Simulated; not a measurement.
# LuTe: spin Hall conductivity from Wannier functions

How well does LuTe turn a charge current into a spin current?

Program: an electronic-structure code. Level of theory: PBE, plane waves, spinors with spin–orbit coupling; Wannier interpolation. Results are calculated unless marked as measured.

### 1. Set-up

It takes space group Fm-3m (No. 225, cubic). Conventional cell: a = 5.961 Å, b = 5.961 Å, c = 5.961 Å, α = 90.00°, β = 90.00°, γ = 90.00°. Nearest to Lu lie 6 Te at 2.98 Å. Te has 6 Lu at 2.98 Å nearest. Farther neighbours and most contacts between anions are not listed.

The cell is taken from the Crystallography Open Database. 

### 2. The state with spin–orbit coupling

A spin Hall current needs spin–orbit coupling here, so the states are spinors from the start. The run fixes the density and the energy scale for the windows of the Wannier step. A path through the zone is solved too, as a test for the model.

Contents of input.yaml:

```yaml
crystal:
  lattice:
    - [0.0, 2.9805, 2.9805]
    - [2.9805, 0.0, 2.9805]
    - [2.9805, 2.9805, 0.0]
  atoms:
    - { symbol: Lu, position: [0.0, 0.0, 0.0] }
    - { symbol: Te, position: [0.5, 0.5, 0.5] }
kpoints:
  mp_grid: { grid: [6, 6, 6] }
  band_path:
    path:
      - [0.0, 0.0, 0.0]
      - [0.5, 0.0, 0.5]
      - [0.625, 0.25, 0.625]
      - [0.375, 0.375, 0.75]
      - [0.0, 0.0, 0.0]
      - [0.5, 0.5, 0.5]
    npoints: 15
scf:
  occupations: { method: fermi_dirac, width: 0.05 }
  n_extra_bands: 13
  max_iter: 120
hamiltonian:
  xc: pbe
magnetization:
  noncollinear: true
  spin_orbit: true
output:
  write_bands: true
  eigenvalues: true
checkpoint:
  write: ck
```

Run with:

```bash
dft run input.yaml --threads 2 --pin off --max-ram 5120MiB --backend cpu --events-out ev --progress --plain --runs-dir out
```

Numbers of over 12 decimals in the logs are rounded to 6 here.

The program printed:

```text
scf.n_extra_bands = 13 over 41 filled bands (N_el = 41.0): the run solves 54 bands
Engine: dft, x86_64-unknown-linux-gnu
Pseudopotentials: kind: paw_fr
Pseudopotential: Lu, paw_fr, valence charge 25, recommended cutoff 420 eV (normal), Lu.paw#standard-fr
Pseudopotential: Te, paw_fr, valence charge 16, recommended cutoff 420 eV (normal), Te.paw#standard-fr
Functional definition: PBE
  parameter kappa = 0.804
  parameter beta = 0.066725
  exchange = pbe_x(kappa = kappa, mu = beta*pi^2/3)
  correlation = pbe_c(beta = beta)
non-collinear run that drives no moment, with spin-orbit: no starting moment large enough to seed its density (crystal.atoms[].spin), no starting occupations that ask for one, no magnetisation constraint and no magnetic field, so the semilocal B_xc is pinned to zero
Crystal: 2 atoms, lattice volume = 52.954 Å³
Basis set: ecut = 420 eV, 1037 PW (Γ)
Bands: 54, of which v1, the nominal top of the filled ones, is band 41 counted from 1 (40 counted from 0)
Symmetry: 48 space group operations + 48 with time reversal
Magnetic group: BNS 225.117 (UNI 1619), of the structure as read, at distance tolerance 3.8e-5 Å
k-points: 16 of 216
Projection manifold: j_resolved (fully-relativistic pseudo-atomic orbitals)
Non-local potential: Lu, projectors of the file, l = 0: 3, l = 1: 4, l = 2: 4, l = 3: 6
Non-local potential: Te, projectors of the file, l = 0: 2, l = 1: 4, l = 2: 4, l = 3: 4
PAW form: soft (Blöchl's): semilocal exchange-correlation on the pseudo side does not see the compensation charge
PAW one-centre angular grid: Lu, 590 points (default); XC on 64 Gauss nodes
PAW one-centre angular grid: Te, 590 points (default); XC on 64 Gauss nodes
Initial density: superposition of atomic densities (chi_scale 0.1, normalization cell, long waves kept (reshape's long-wave potential 0.00 eV rms))
Initial wavefunctions: pseudopotential atomic-orbital guess
Functional: x = pbe(κ = 0.804, μ = 0.219515), c = pbe(β = 0.066725)
SCF iter   1: F=—  HF=-21735.253479 eV  |F-HF|=—  |Δ(HF+E_count)|=         —  Δρ=5.50e-2  dr2=2.66e0  dr2_m=0.00e0 (ungated)  ethr=3.10e-3  |M|=0.00e0 ∫|m|=0.00e0 μB  |m|>n=0.0e0 m-floor=0.0e0 τ_xc=0.0e0  β_m=0.30  ⟨swp⟩=9.4  Hψ=2533  notcnv=0  defer=6
preconditioner: auto → Kerker (q_TF=auto, 2.614 Å⁻¹)  [metal: Δε(μ)=0.040 eV  Ē_g=10.406 eV  σ=0.050 eV  W_gap=0.20  n_scr=14 (ndim 8)  ℏωp=24.5 eV  f_vac=0.000  D(μ)=2.22/eV (n_scr^D=14)]
spin=Noncollinear: Kerker preconditioning applied to the charge; magnetization (m_x, m_y, m_z) channels mix plain (no charge-response kernel on spin).
SCF iter   2: F=—  HF=-21734.749642 eV  |F-HF|=—  |Δ(HF+E_count)|=   5.04e-1  Δρ=3.72e-2  dr2=1.27e0  dr2_m=0.00e0 (ungated)  ethr=3.10e-3  |M|=0.00e0 ∫|m|=0.00e0 μB  |m|>n=0.0e0 m-floor=0.0e0 τ_xc=0.0e0  β_m=0.52  ⟨swp⟩=2.9  Hψ=832  notcnv=0  defer=48
SCF iter   3: F=—  HF=-21734.354642 eV  |F-HF|=—  |Δ(HF+E_count)|=   3.95e-1  Δρ=1.60e-2  dr2=2.07e-1  dr2_m=0.00e0 (ungated)  ethr=3.10e-3  |M|=0.00e0 ∫|m|=0.00e0 μB  |m|>n=0.0e0 m-floor=0.0e0 τ_xc=0.0e0  β_m=0.45  ⟨swp⟩=2.9  Hψ=813  notcnv=0  defer=42
SCF iter   4: F=—  HF=-21734.280767 eV  |F-HF|=—  |Δ(HF+E_count)|=   7.39e-2  Δρ=5.22e-3  dr2=7.09e-3  dr2_m=0.00e0 (ungated)  ethr=5.05e-4  |M|=0.00e0 ∫|m|=0.00e0 μB  |m|>n=0.0e0 m-floor=0.0e0 τ_xc=0.0e0  β_m=0.72  ⟨swp⟩=3.9  Hψ=995  notcnv=0  defer=42
SCF iter   5: F=—  HF=-21734.300865 eV  |F-HF|=—  |Δ(HF+E_count)|=   2.01e-2  Δρ=5.69e-3  dr2=1.72e-2  dr2_m=0.00e0 (ungated)  ethr=1.73e-5  |M|=0.00e0 ∫|m|=0.00e0 μB  |m|>n=0.0e0 m-floor=0.0e0 τ_xc=0.0e0  β_m=0.67  ⟨swp⟩=3.2  Hψ=1221  notcnv=0  defer=40
SCF iter   6: F=—  HF=-21734.289758 eV  |F-HF|=—  |Δ(HF+E_count)|=   1.11e-2  Δρ=1.01e-3  dr2=3.73e-4  dr2_m=0.00e0 (ungated)  ethr=1.73e-5  |M|=0.00e0 ∫|m|=0.00e0 μB  |m|>n=0.0e0 m-floor=0.0e0 τ_xc=0.0e0  β_m=0.80  ⟨swp⟩=2.4  Hψ=854  notcnv=0  defer=40
SCF iter   7: F=—  HF=-21734.289368 eV  |F-HF|=—  |Δ(HF+E_count)|=   3.90e-4  Δρ=2.86e-4  dr2=3.40e-5  dr2_m=0.00e0 (ungated)  ethr=9.09e-7  |M|=0.00e0 ∫|m|=0.00e0 μB  |m|>n=0.0e0 m-floor=0.0e0 τ_xc=0.0e0  β_m=0.90  ⟨swp⟩=2.6  Hψ=887  notcnv=0  defer=40
SCF iter   8: F=—  HF=-21734.289376 eV  |F-HF|=—  |Δ(HF+E_count)|=   8.96e-6  Δρ=1.44e-4  dr2=7.58e-6  dr2_m=0.00e0 (ungated)  ethr=8.29e-8  |M|=0.00e0 ∫|m|=0.00e0 μB  |m|>n=0.0e0 m-floor=0.0e0 τ_xc=0.0e0  β_m=0.95  ⟨swp⟩=2.4  Hψ=744  notcnv=0  defer=40
SCF iter   9: F=—  HF=-21734.289375 eV  |F-HF|=—  |Δ(HF+E_count)|=   1.39e-6  Δρ=3.47e-5  dr2=5.27e-7  dr2_m=0.00e0 (ungated)  ethr=1.85e-8  |M|=0.00e0 ∫|m|=0.00e0 μB  |m|>n=0.0e0 m-floor=0.0e0 τ_xc=0.0e0  β_m=0.98  ⟨swp⟩=2.6  Hψ=758  notcnv=0  defer=40
SCF iter  10: F=-21734.289375 eV  HF=-21734.289375 eV  |F-HF|=9.44e-9  |Δ(HF+E_count)|=   2.03e-7  Δρ=4.68e-6  dr2=1.57e-8  dr2_m=0.00e0 (ungated)  ethr=2.44e-10  |M|=0.00e0 ∫|m|=0.00e0 μB  |m|>n=0.0e0 m-floor=0.0e0 τ_xc=0.0e0  ⟨swp⟩=12.6  Hψ=2339  notcnv=0
SCF 1 converged in 10 iterations: F = -21734.289375 eV  dr2 = 1.57e-8
  greatest PAW one-centre occupation: 0.998 electrons in one spin orbital (limit 2), on the Lu atom at site 0 (counted from 0), in its partial waves of l = 0
NSCF: frozen V_eff on 76 k-points
SCF converged after 10 iterations
Magnetization: |M| = 0.0000 μB,  M = (+0.0000, +0.0000, +0.0000) μB
Absolute magnetization: 0.0000 μB (∫|m|)
  site 0: m = (+0.0000, +0.0000, +0.0000) μB, |m| = 0.0000 μB  (R = 1.23 Å)
  site 1: m = (+0.0000, +0.0000, +0.0000) μB, |m| = 0.0000 μB  (R = 1.23 Å)
Free energy (F): -21734.289375 eV
Harris-Foulkes:  -21734.289375 eV  (|F-HF|=9.44e-9)
Internal energy: -21734.277976 eV  (E = F + TS)
E sigma→0 (E₀):  -21734.283675 eV
Entropy (-TS):   -0.011399 eV (-5.700 meV/atom)
Fermi energy:    15.093586 eV
--- Per-component energies (eV) ---
  E_band       = -189.924942
  E_kinetic    = 603.896900
  E_local      = -7875.614838  (includes V_loc(G=0)·N_el)
  E_nonlocal   = 266.068214
  E_hartree    = 3605.087299
  E_xc         = -344.550527
  E_vxc        = -365.402982  (∫ρ·V_xc dr)
  E_paw        = -12057.494387  (= ΣΔE_a)
  E_vpaw       = -29.043721  (= ΣTr[D̂ρ^β])
  E_aug_tail   = -0.000115  (compensation charges beyond the density's cutoff)
  E_ewald      = -5931.670523
  E_smearing   = -0.011399  (= −TS)
  E_closure    = 0.000000  (closes the sum)
  Σ components = -21734.289375   (vs F -21734.289375, Δ=0.00e0)
--- Band table (eV; the first three rows and the last of 16) ---
  k-point 0: bands = [... 37 lower, 13.2557, 13.2557, 13.2557, 14.7743, 14.7743, 14.7743, 14.7743, 14.9514, ... 9 higher]
  k-point 1: bands = [... 37 lower, 11.9103, 12.2823, 12.2823, 15.0671, 15.0671, 15.2844, 15.2844, 15.3429, ... 9 higher]
  k-point 2: bands = [... 37 lower, 10.8939, 11.2698, 11.2698, 15.5446, 15.5446, 16.3126, 16.3126, 16.3139, ... 9 higher]
  k-point 15: bands = [... 37 lower, 10.2385, 10.6167, 10.6167, 14.7567, 14.7567, 15.9415, 15.9415, 17.1751, ... 9 higher]
```

Run time: 6.9 s. Hardware: 2 threads of AMD EPYC 9R45, shared host; peak memory 0.63 GiB; 13 s of CPU time.

The column dr2 measures how far the density is from self-consistency, as an energy; F and HF (Harris–Foulkes) agree once it is small.

Numbers from this step:

```
Fermi energy : 15.09 eV
```

The electronic bands at the labelled points (eV, zero at the Fermi level; # counts the bands kept):

```tsv
point	#15	#16	#17	#18	#19	#20	#21	#22
Γ	-0.32	-0.32	-0.32	-0.32	-0.14	-0.14	0.50	0.50
0.47 of the way	-1.26	-1.26	0.90	0.90	1.29	1.29	1.84	1.84
X	-2.09	-2.09	0.19	0.19	1.53	1.53	2.88	2.88
0.47 of the way	-1.59	-1.59	0.68	0.68	1.85	1.85	2.79	2.79
U	-0.67	-0.67	1.68	1.68	2.39	2.39	2.70	2.70
0.47 of the way	0.51	0.51	1.01	1.01	1.79	1.79	2.89	2.89
K	-0.67	-0.67	1.68	1.68	2.39	2.39	2.70	2.70
0.53 of the way	0.46	0.46	0.91	0.91	1.17	1.17	1.49	1.49
Γ	-0.32	-0.32	-0.32	-0.32	-0.14	-0.14	0.50	0.50
0.47 of the way	0.10	0.10	0.55	0.55	0.57	0.57	2.49	2.49
L	1.45	1.45	1.85	1.85	2.09	2.09	2.20	2.20
```

The run, held to time reversal, converged; its Fermi energy lies at 15.09 eV on this program's zero.

### 3. Overlaps and projections

The dense sums are done on a tight-binding model made from this coarse mesh. The frozen window covers the Fermi energy, where the model has to be best; the outer window reaches high to give the trial orbitals states to project on.

Trial orbitals: Lu 6s, Lu 5d, Lu 4f, Te 5s and Te 5p (34 spinor functions). The windows are counted from the Fermi energy of the run before: outer to 10.6 eV above it, frozen to 0.8 eV.

input.yaml, the sections that differ from step 2:

```yaml
kpoints:
  mp_grid: { grid: [6, 6, 6] }
checkpoint:
  read: ck
output:
  wannier:
    kmesh: [4, 4, 4]
    projections:
      - { species: Lu, l: s, shell: 6 }
      - { species: Lu, l: d, shell: 5 }
      - { species: Lu, l: f, shell: 4 }
      - { species: Te, l: s, shell: 5 }
      - { species: Te, l: p, shell: 5 }
    seedname: w
    disentanglement: { window: [1.07, 25.71], frozen_window: [1.07, 15.86] }
# crystal, scf, hamiltonian, magnetization: as in step 2
```

The program printed:

```text
Lu: projections on atomic orbitals take those of the free atom [Kr 4d10] 4f14 5s2 5p6 5d1 6s2, of charge +0.00 (hamiltonian.pseudopotentials.projection_atoms); the dataset's partial waves leave at most 6.8e-7 of an orbital's norm unspanned inside its sphere
[...]
Crystal: 2 atoms, lattice volume = 52.954 Å³
Basis set: ecut = 420 eV, 1037 PW (Γ)
Bands: 54, of which v1, the nominal top of the filled ones, is band 41 counted from 1 (40 counted from 0)
Symmetry: 48 space group operations + 48 with time reversal
[...]
k-points: 16 of 216
Projection manifold: j_resolved (fully-relativistic pseudo-atomic orbitals)
[...]
Stability of the state it starts from, as read at its close in the noncollinear treatment: not read negative (Ritz values of 1 − χ₀K, real part plus size of imaginary part, from 0.95 to 0.99, by its mixing steps under the symmetry group of the SCF that read it)
[...]
iter 1 solved again at ethr=2.95e-8 eV; its pass at ethr=3.10e-3 eV (dr2=1.21e-5 eV) is discarded
[...]
SCF iter   2: F=-21734.289375 eV  HF=-21734.289375 eV  |F-HF|=2.44e-9  |Δ(HF+E_count)|=   2.97e-6  Δρ=3.40e-6  dr2=8.73e-9  dr2_m=0.00e0 (ungated)  ethr=4.06e-11  |M|=0.00e0 ∫|m|=0.00e0 μB  |m|>n=0.0e0 m-floor=0.0e0 τ_xc=0.0e0  ⟨swp⟩=8.7  Hψ=2326  notcnv=0
SCF 1 converged in 2 iterations: F = -21734.289375 eV  dr2 = 8.73e-9
[...]
NSCF: frozen V_eff on 11 k-points
the Wannier pass solved 11 of the 64 points of its mesh, and has the states at the others by symmetry: states obtained by the crystal's operations at points that were solved too leave a residual of 7.95e-13 eV (read by the count's bands and the next), within 6.67e-6 eV
[...]
SCF converged after 2 iterations
Magnetization: |M| = 0.0000 μB,  M = (+0.0000, +0.0000, +0.0000) μB
Absolute magnetization: 0.0000 μB (∫|m|)
  site 0: m = (+0.0000, +0.0000, +0.0000) μB, |m| = 0.0000 μB  (R = 1.23 Å)
  site 1: m = (+0.0000, +0.0000, +0.0000) μB, |m| = 0.0000 μB  (R = 1.23 Å)
Free energy (F): -21734.289375 eV
[...]
Internal energy: -21734.277976 eV  (E = F + TS)
E sigma→0 (E₀):  -21734.283675 eV
Entropy (-TS):   -0.011399 eV (-5.700 meV/atom)
Fermi energy:    15.093584 eV
[...]
--- Band table (eV; the first three rows and the last of 16) ---
  k-point 0: bands = [... 37 lower, 13.2557, 13.2557, 13.2557, 14.7743, 14.7743, 14.7743, 14.7743, 14.9514, ... 9 higher]
  k-point 1: bands = [... 37 lower, 11.9103, 12.2824, 12.2824, 15.0671, 15.0671, 15.2844, 15.2844, 15.3429, ... 9 higher]
  k-point 2: bands = [... 37 lower, 10.8939, 11.2698, 11.2698, 15.5446, 15.5446, 16.3126, 16.3126, 16.3138, ... 9 higher]
  k-point 15: bands = [... 37 lower, 10.2385, 10.6167, 10.6167, 14.7567, 14.7567, 15.9415, 15.9415, 17.1751, ... 9 higher]
```

Elapsed: 6.9 s, on 2 threads; peak memory 0.71 GiB.

The run wrote the overlaps, projections and energies for the next step.

### 4. Summary of results

- Hall conductivities: none obtained

**Reading.** No Hall value is taken from this chain: it ended before the sums over the zone.

[Logs and program files are shortened in this print: banners, set-up blocks, solver, clock and traceback lines can be left out without a mark of their own.]

[Logs are printed without paths, hosts, clocks, repeated set-up lines and the standing remarks that a program may print on its own settings, such as how far it seeks lower states.]

[Hosts, paths, dates, database ids (printed as entryN), source tags and the programs' standing remarks are cut or masked in the printed files.]

[Where a cell is said to come from a database of computed structures, the database is the Materials Project.]

[Lattice constants of own cells that a recipe calls measured were typed without a cited source.]
